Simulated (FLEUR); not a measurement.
# Magnetic state of CrCl3 from several starts, part 2 of 3

Does CrCl3 prefer parallel or opposed moments?

FLEUR MaX-R8.1; PBE with U = 3.5 eV on Cr d; all-electron FLAPW, Dirac cores, scalar-relativistic bands.

So far, largest spin moment in the muffin-tin sphere (μB): step 2 (start 1: ferro ++) 3.08.

### 3. Start 2: antiferro +-

An opposed order shows whether neighbours prefer unlike signs.

Input file inp.xml:

```
<?xml version="1.0" encoding="UTF-8" standalone="no"?>
<fleurInput fleurInputVersion="0.39">
   <comment>
      CrCl3
   </comment>
   <calculationSetup>
      <cutoffs Kmax="4.39" Gmax="13.2" GmaxXC="13.2" numbands="0"/>
      <scfLoop itmax="120" minDistance="0.0001" maxIterBroyd="15" imix="Anderson" alpha="0.05" precondParam="0.0" spinf="2.0" sdNocoIR="T"/>
      <coreElectrons ctail="T" frcor="F" kcrel="0" coretail_lmax="0"/>
      <xcFunctional name="pbe" relativisticCorrections="F"/>
      <magnetism jspins="2"/>
      <soc l_soc="F" theta="0.0" phi="0.0" spav="F"/>
      <expertModes spex="0" secvar="F"/>
      <geometryOptimization l_f="F" forcealpha="1.0" forcemix="BFGS" epsdisp="0.00001" epsforce="0.00001"/>
      <ldaU l_linMix="F" mixParam="0.05" spinf="1.0"/>
   </calculationSetup>
   <cell>
      <bzIntegration valenceElectrons="70.0" mode="hist" fermiSmearingEnergy="0.00367493">
         <kPointListSelection listName="default-1"/>
         <xi:include xmlns:xi="http://www.w3.org/2001/XInclude" href="kpts.xml"> </xi:include>
      </bzIntegration>
      <xi:include xmlns:xi="http://www.w3.org/2001/XInclude" href="sym.xml"> </xi:include>
      <bulkLattice scale="1.0">
         <bravaisMatrix>
            <row-1>    5.6655029147290117     3.2709796329148428    11.2660490107755340</row-1>
            <row-2>   -5.6655029147290117     3.2709796329148428    11.2660490107755340</row-2>
            <row-3>    0.0000000000000000    -6.5419592658296857    11.2660490107755340</row-3>
         </bravaisMatrix>
      </bulkLattice>
   </cell>
   <atomSpecies>
      <species name="Chromium (3.001" element="Cr" atomicNumber="24">
         <mtSphere radius="2.62" gridPoints="867" logIncrement="0.014"/>
         <atomicCutoffs lmax="10" lnonsphr="8"/>
         <electronConfig flipSpins="F">
            <coreConfig>(1s1/2) (2s1/2) (2p1/2) (2p3/2)</coreConfig>
            <valenceConfig>(3s1/2) (3p1/2) (3p3/2) (4s1/2) (3d3/2) (3d5/2)</valenceConfig>
            <stateOccupation state="(4s1/2)" spinUp="0.5" spinDown="0.5"/>
            <stateOccupation state="(3d3/2)" spinUp="1.0005" spinDown="0.9995"/>
            <stateOccupation state="(3d5/2)" spinUp="3.0" spinDown="0.0"/>
         </electronConfig>
         <energyParameters s="4" p="4" d="3" f="4"/>
         <ldaU l="2" U="3.5" J="0.0" l_amf="F"/>
         <lo type="SCLO" l="0" n="3" eDeriv="0"/>
         <lo type="SCLO" l="1" n="3" eDeriv="0"/>
      </species>
      <species name="Chromium (-3.001" element="Cr" atomicNumber="24">
         <mtSphere radius="2.62" gridPoints="867" logIncrement="0.014"/>
         <atomicCutoffs lmax="10" lnonsphr="8"/>
         <electronConfig flipSpins="F">
            <coreConfig>(1s1/2) (2s1/2) (2p1/2) (2p3/2)</coreConfig>
            <valenceConfig>(3s1/2) (3p1/2) (3p3/2) (4s1/2) (3d3/2) (3d5/2)</valenceConfig>
            <stateOccupation state="(4s1/2)" spinUp="0.5" spinDown="0.5"/>
            <stateOccupation state="(3d3/2)" spinUp="0.9995" spinDown="1.0005"/>
            <stateOccupation state="(3d5/2)" spinUp="0.0" spinDown="3.0"/>
         </electronConfig>
         <energyParameters s="4" p="4" d="3" f="4"/>
         <ldaU l="2" U="3.5" J="0.0" l_amf="F"/>
         <lo type="SCLO" l="0" n="3" eDeriv="0"/>
         <lo type="SCLO" l="1" n="3" eDeriv="0"/>
      </species>
      <species name="Chlorine (Cl)" element="Cl" atomicNumber="17">
         <mtSphere radius="1.71" gridPoints="565" logIncrement="0.02"/>
         <atomicCutoffs lmax="6" lnonsphr="4"/>
         <electronConfig flipSpins="F">
            <coreConfig>(1s1/2) (2s1/2) (2p1/2) (2p3/2)</coreConfig>
            <valenceConfig>(3s1/2) (3p1/2) (3p3/2)</valenceConfig>
            <stateOccupation state="(3p1/2)" spinUp="0.833333" spinDown="0.833333"/>
            <stateOccupation state="(3p3/2)" spinUp="1.666667" spinDown="1.666667"/>
         </electronConfig>
         <energyParameters s="3" p="3" d="3" f="4"/>
      </species>
   </atomSpecies>
   <atomGroups>
      <atomGroup species="Chromium (3.001">
         <relPos label="                   1">.3334694100 .3334694100 .3334694100</relPos>
         <force calculate="T" relaxXYZ="TTT"/>
      </atomGroup>
      <atomGroup species="Chromium (-3.001">
         <relPos label="                   2">-.3334694100 -.3334694100 -.3334694100</relPos>
         <force calculate="T" relaxXYZ="TTT"/>
      </atomGroup>
      <atomGroup species="Chlorine (Cl)">
         <relPos label="                   3">-.2810078000 .0743753200 .4306540800</relPos>
         <relPos label="                   5">.0743753200 .4306540800 -.2810078000</relPos>
         <relPos label="                   8">.4306540800 -.2810078000 .0743753200</relPos>
         <force calculate="T" relaxXYZ="TTT"/>
      </atomGroup>
      <atomGroup species="Chlorine (Cl)">
         <relPos label="                   4">-.0743753200 -.4306540800 .2810078000</relPos>
         <relPos label="                   6">-.4306540800 .2810078000 -.0743753200</relPos>
         <relPos label="                   7">.2810078000 -.0743753200 -.4306540800</relPos>
         <force calculate="T" relaxXYZ="TTT"/>
      </atomGroup>
   </atomGroups>
   <output dos="F" band="F" slice="F">
      <bandDOS minEnergy="-.5*Htr" maxEnergy="0.5*Htr" sigma="0.015" storeEVData="T"/>
      <plotting iplot="0" polar="F">
         <plot TwoD="T" vec1="  1.0  0.0  0.0" vec2="  0.0  1.0  0.0" vec3="  0.0  0.0  1.0" zero="  0.0  0.0  0.0" file="plot"/>
      </plotting>
      <moessbauerParams electricFieldGradient="F" isomerShift="F" coreHyperfine="F" valenceHyperfine="F"/>
   </output>
</fleurInput>
```

Input file crystal.txt:

```
CrCl3
&input film=F cartesian=F /
2.99805503082  1.73092787909  5.96173639350
-2.99805503082  1.73092787909  5.96173639350
0.00000000000  -3.46185575818  5.96173639350
1.8897261246
1.0 1.0 1.0

8
24 0.33346941000  0.33346941000  0.33346941000 : 3.001
24 0.66653059000  0.66653059000  0.66653059000 : -3.001
17 0.71899220000  0.07437532000  0.43065408000
17 0.92562468000  0.56934592000  0.28100780000
17 0.07437532000  0.43065408000  0.71899220000
17 0.56934592000  0.28100780000  0.92562468000
17 0.28100780000  0.92562468000  0.56934592000
17 0.43065408000  0.71899220000  0.07437532000

&kpt div1=6 div2=6 div3=6 gamma=T /
```

Launch:

```bash
$ OMP_NUM_THREADS=1 inpgen -f crystal.txt > inpgen.log  # inp.xml is then edited as shown
$ OMP_NUM_THREADS=1 mpirun -n 8 fleur_MPI > fleur.log
```

What it wrote:

```text
[banner, memory and clock lines left out]
Welcome to FLEUR        (www.flapw.de)
      MaX-Release 8.1          (www.max-centre.eu)

 ========== k-point set info ==========
 Selected k-point list: default-1
 k-point list type: mesh
 6 x 6 x 6
 Number of k points: 40

 ------------Calculation Setup---------------------------
 Number of PE/node        :            8
 Number of OMP-threads    :            1
 k-points in parallel     :            8
 pe's per k-point         :            1
 No of k-point loops      :            5
 Eigenvalue solver        :       lapack
 Number of basis functions:         1856
 Approximate size of matrices (H+S) per k-point:         0.103 GB
 no density matrix found ... skipping LDA+U
 Reset of history
 Iteration:     1   Distance:      19.29770986 me/bohr^3
 Iteration:     2   Distance:      16.73903748 me/bohr^3
 Iteration:     3   Distance:      14.48128720 me/bohr^3
 Iteration:     4   Distance:       9.84426764 me/bohr^3
 Iteration:     5   Distance:      11.98858991 me/bohr^3
 Iteration:     6   Distance:       2.43122933 me/bohr^3
 Iteration:     7   Distance:       2.02755221 me/bohr^3
 Iteration:     8   Distance:       1.33824719 me/bohr^3
 Iteration:     9   Distance:       0.64925536 me/bohr^3
 Iteration:    10   Distance:       0.23189822 me/bohr^3
 Iteration:    11   Distance:       0.14900547 me/bohr^3
 Iteration:    12   Distance:       0.04453767 me/bohr^3
 Iteration:    13   Distance:       0.01494479 me/bohr^3
 Iteration:    14   Distance:       0.01780066 me/bohr^3
 Iteration:    15   Distance:       0.01419958 me/bohr^3
 Iteration:    16   Distance:       0.01098757 me/bohr^3
 Iteration:    17   Distance:       0.00799619 me/bohr^3
 Iteration:    18   Distance:       0.00497250 me/bohr^3
 Iteration:    19   Distance:       0.00335536 me/bohr^3
 Iteration:    20   Distance:       0.00111036 me/bohr^3
 Iteration:    21   Distance:       0.00111391 me/bohr^3
 Iteration:    22   Distance:       0.00056673 me/bohr^3
 Iteration:    23   Distance:       0.00009162 me/bohr^3

 ********************************************************************
 Run finished successfully
 Stop message:
   all done
 ********************************************************************

--- out.xml (last complete iteration) ---
<iteration numberForCurrentRun="   23" overallNumber="   23">
         [... left out ...]
         <bandgap value="2.8076237169" units="eV"/>
         <sumValenceSingleParticleEnergies value="-33.6906038504" units="Htr"/>
         <FermiEnergy value="0.0577465312" units="Htr"/>
         <valenceDensity>
            <mtCharges spin="1">
               <mtCharge atomType="1" total="8.1699674" s="1.2025278" p="3.2899397" d="3.5930731" f="0.0623670"/>
               <mtCharge atomType="2" total="5.1355236" s="1.1799973" p="3.2634411" d="0.6032758" f="0.0640668"/>
               <mtCharge atomType="3" total="1.9935890" s="0.6527259" p="1.3341034" d="0.0062673" f="0.0004228"/>
               <mtCharge atomType="4" total="1.9935002" s="0.6527303" p="1.3340179" d="0.0062603" f="0.0004222"/>
            </mtCharges>
            <mtCharges spin="2">
               <mtCharge atomType="1" total="5.1355254" s="1.1799974" p="3.2634413" d="0.6032772" f="0.0640668"/>
               <mtCharge atomType="2" total="8.1699654" s="1.2025277" p="3.2899395" d="3.5930715" f="0.0623670"/>
               <mtCharge atomType="3" total="1.9935049" s="0.6527324" p="1.3340205" d="0.0062603" f="0.0004223"/>
               <mtCharge atomType="4" total="1.9935843" s="0.6527239" p="1.3341008" d="0.0062672" f="0.0004228"/>
            </mtCharges>
            <spinDependentCharge spin="1" total="35.0000000" interstitial="9.7332412" mtSpheres="25.2667588"/>
            <spinDependentCharge spin="2" total="35.0000000" interstitial="9.7332415" mtSpheres="25.2667585"/>
            <totalCharge value="70.0000000000"/>
         </valenceDensity>
         [... left out ...]
         <magneticMomentsInMTSpheres units="muBohr">
            <globalMagMoment atomType="1" vec="0.00000   0.00000   3.03444"/>
            <localMagMoment atomType="1" vec="0.00000   0.00000   3.03444"/>
            <globalMagMoment atomType="2" vec="0.00000   0.00000  -3.03444"/>
            <localMagMoment atomType="2" vec="0.00000   0.00000  -3.03444"/>
            <globalMagMoment atomType="3" vec="0.00000   0.00000   0.00008"/>
            <localMagMoment atomType="3" vec="0.00000   0.00000   0.00008"/>
            <globalMagMoment atomType="4" vec="0.00000   0.00000  -0.00008"/>
            <localMagMoment atomType="4" vec="0.00000   0.00000  -0.00008"/>
         </magneticMomentsInMTSpheres>
         [... left out ...]
         <totalEnergy value="    -4870.9704359661" units="Htr">
            <sumOfEigenvalues value="    -2796.6310964600">
               <coreElectrons value="-2762.9404926097"/>
               <valenceElectrons value="-33.6906038504"/>
            </sumOfEigenvalues>
            <densityCoulombPotentialIntegral value="-7360.7077586216"/>
            <densityEffectivePotentialIntegral value="-7706.1219213052"/>
            <chargeDenXCDenIntegral value="-266.8515760355"/>
            <FockExchangeEnergyValence value="0.0000000000"/>
            <FockExchangeEnergyCore value="0.0000000000"/>
         [... left out ...]
            <dftUCorrection value="-0.4005982306"/>
            <tkbTimesEntropy value="0.0000000000"/>
            <freeEnergy value="-4870.9704359661"/>
            <extrapolationTo0K value="-4870.9704359661"/>
         </totalEnergy>
         [... left out ...]
         <ldaUDensityMatrixConvergence>
            <distance spin="1" distance="0.000007"/>
            <distance spin="2" distance="0.000006"/>
         </ldaUDensityMatrixConvergence>
         <densityConvergence units="me/bohr^3">
            <chargeDensity spin="1" distance="0.0000522719"/>
            <chargeDensity spin="2" distance="0.0000528287"/>
            <overallChargeDensity distance="0.0000916191"/>
            <spinDensity distance="0.0000515012"/>
         </densityConvergence>
      </iteration>
```

The job ended after 20 min (8 MPI ranks of Arm Neoverse V2, shared host; peak memory 2 GiB; 2.6 h of CPU time).

Spin moment in the muffin-tin sphere by atom:

```tsv
atom	spin moment in the muffin-tin sphere (μB)
Cr1	3.03
Cr2	-3.03
Cl3	0.00
Cl4	0.00
Cl5	0.00
Cl6	0.00
Cl7	0.00
Cl8	0.00
```

This step gave:

| Property | Result |
| --- | --- |
| free energy | -132545.8579 eV |
| program's band gap on this mesh (in a metal only a level spacing) | 2.808 eV |
| magnetization | 0 μB |
| final state | antiferromagnetic |

It lies 15.3 meV a seeded atom over the first start, and its largest moment is 3.03 μB against 3.08 μB.

### 4. Ranking

Free energies are divided by the number of seeded atoms.

Orders:

```tsv
start	final state	typed order kept	energy over the lowest (meV a seeded atom)	largest sphere moment (μB)	net moment (μB a primitive cell)	mesh matched	CPU time (s)
ferro ++	ferromagnetic	yes	0	3.078	6	yes	3542
antiferro +-	antiferromagnetic	yes	15.31	3.034	0	yes	9428
```

(Part 2 of 3 ends here.)

[Logs and program files are shortened in this print: banners, set-up blocks, solver, clock and traceback lines can be left out without a mark of their own.]

[Logs are printed without paths, hosts, clocks, repeated set-up lines and the standing remarks that a program may print on its own settings, such as how far it seeks lower states.]

[Hosts, paths, dates, database ids (printed as entryN), source tags and the programs' standing remarks are cut or masked in the printed files.]

[Where a cell is said to come from a database of computed structures, the database is the Materials Project.]
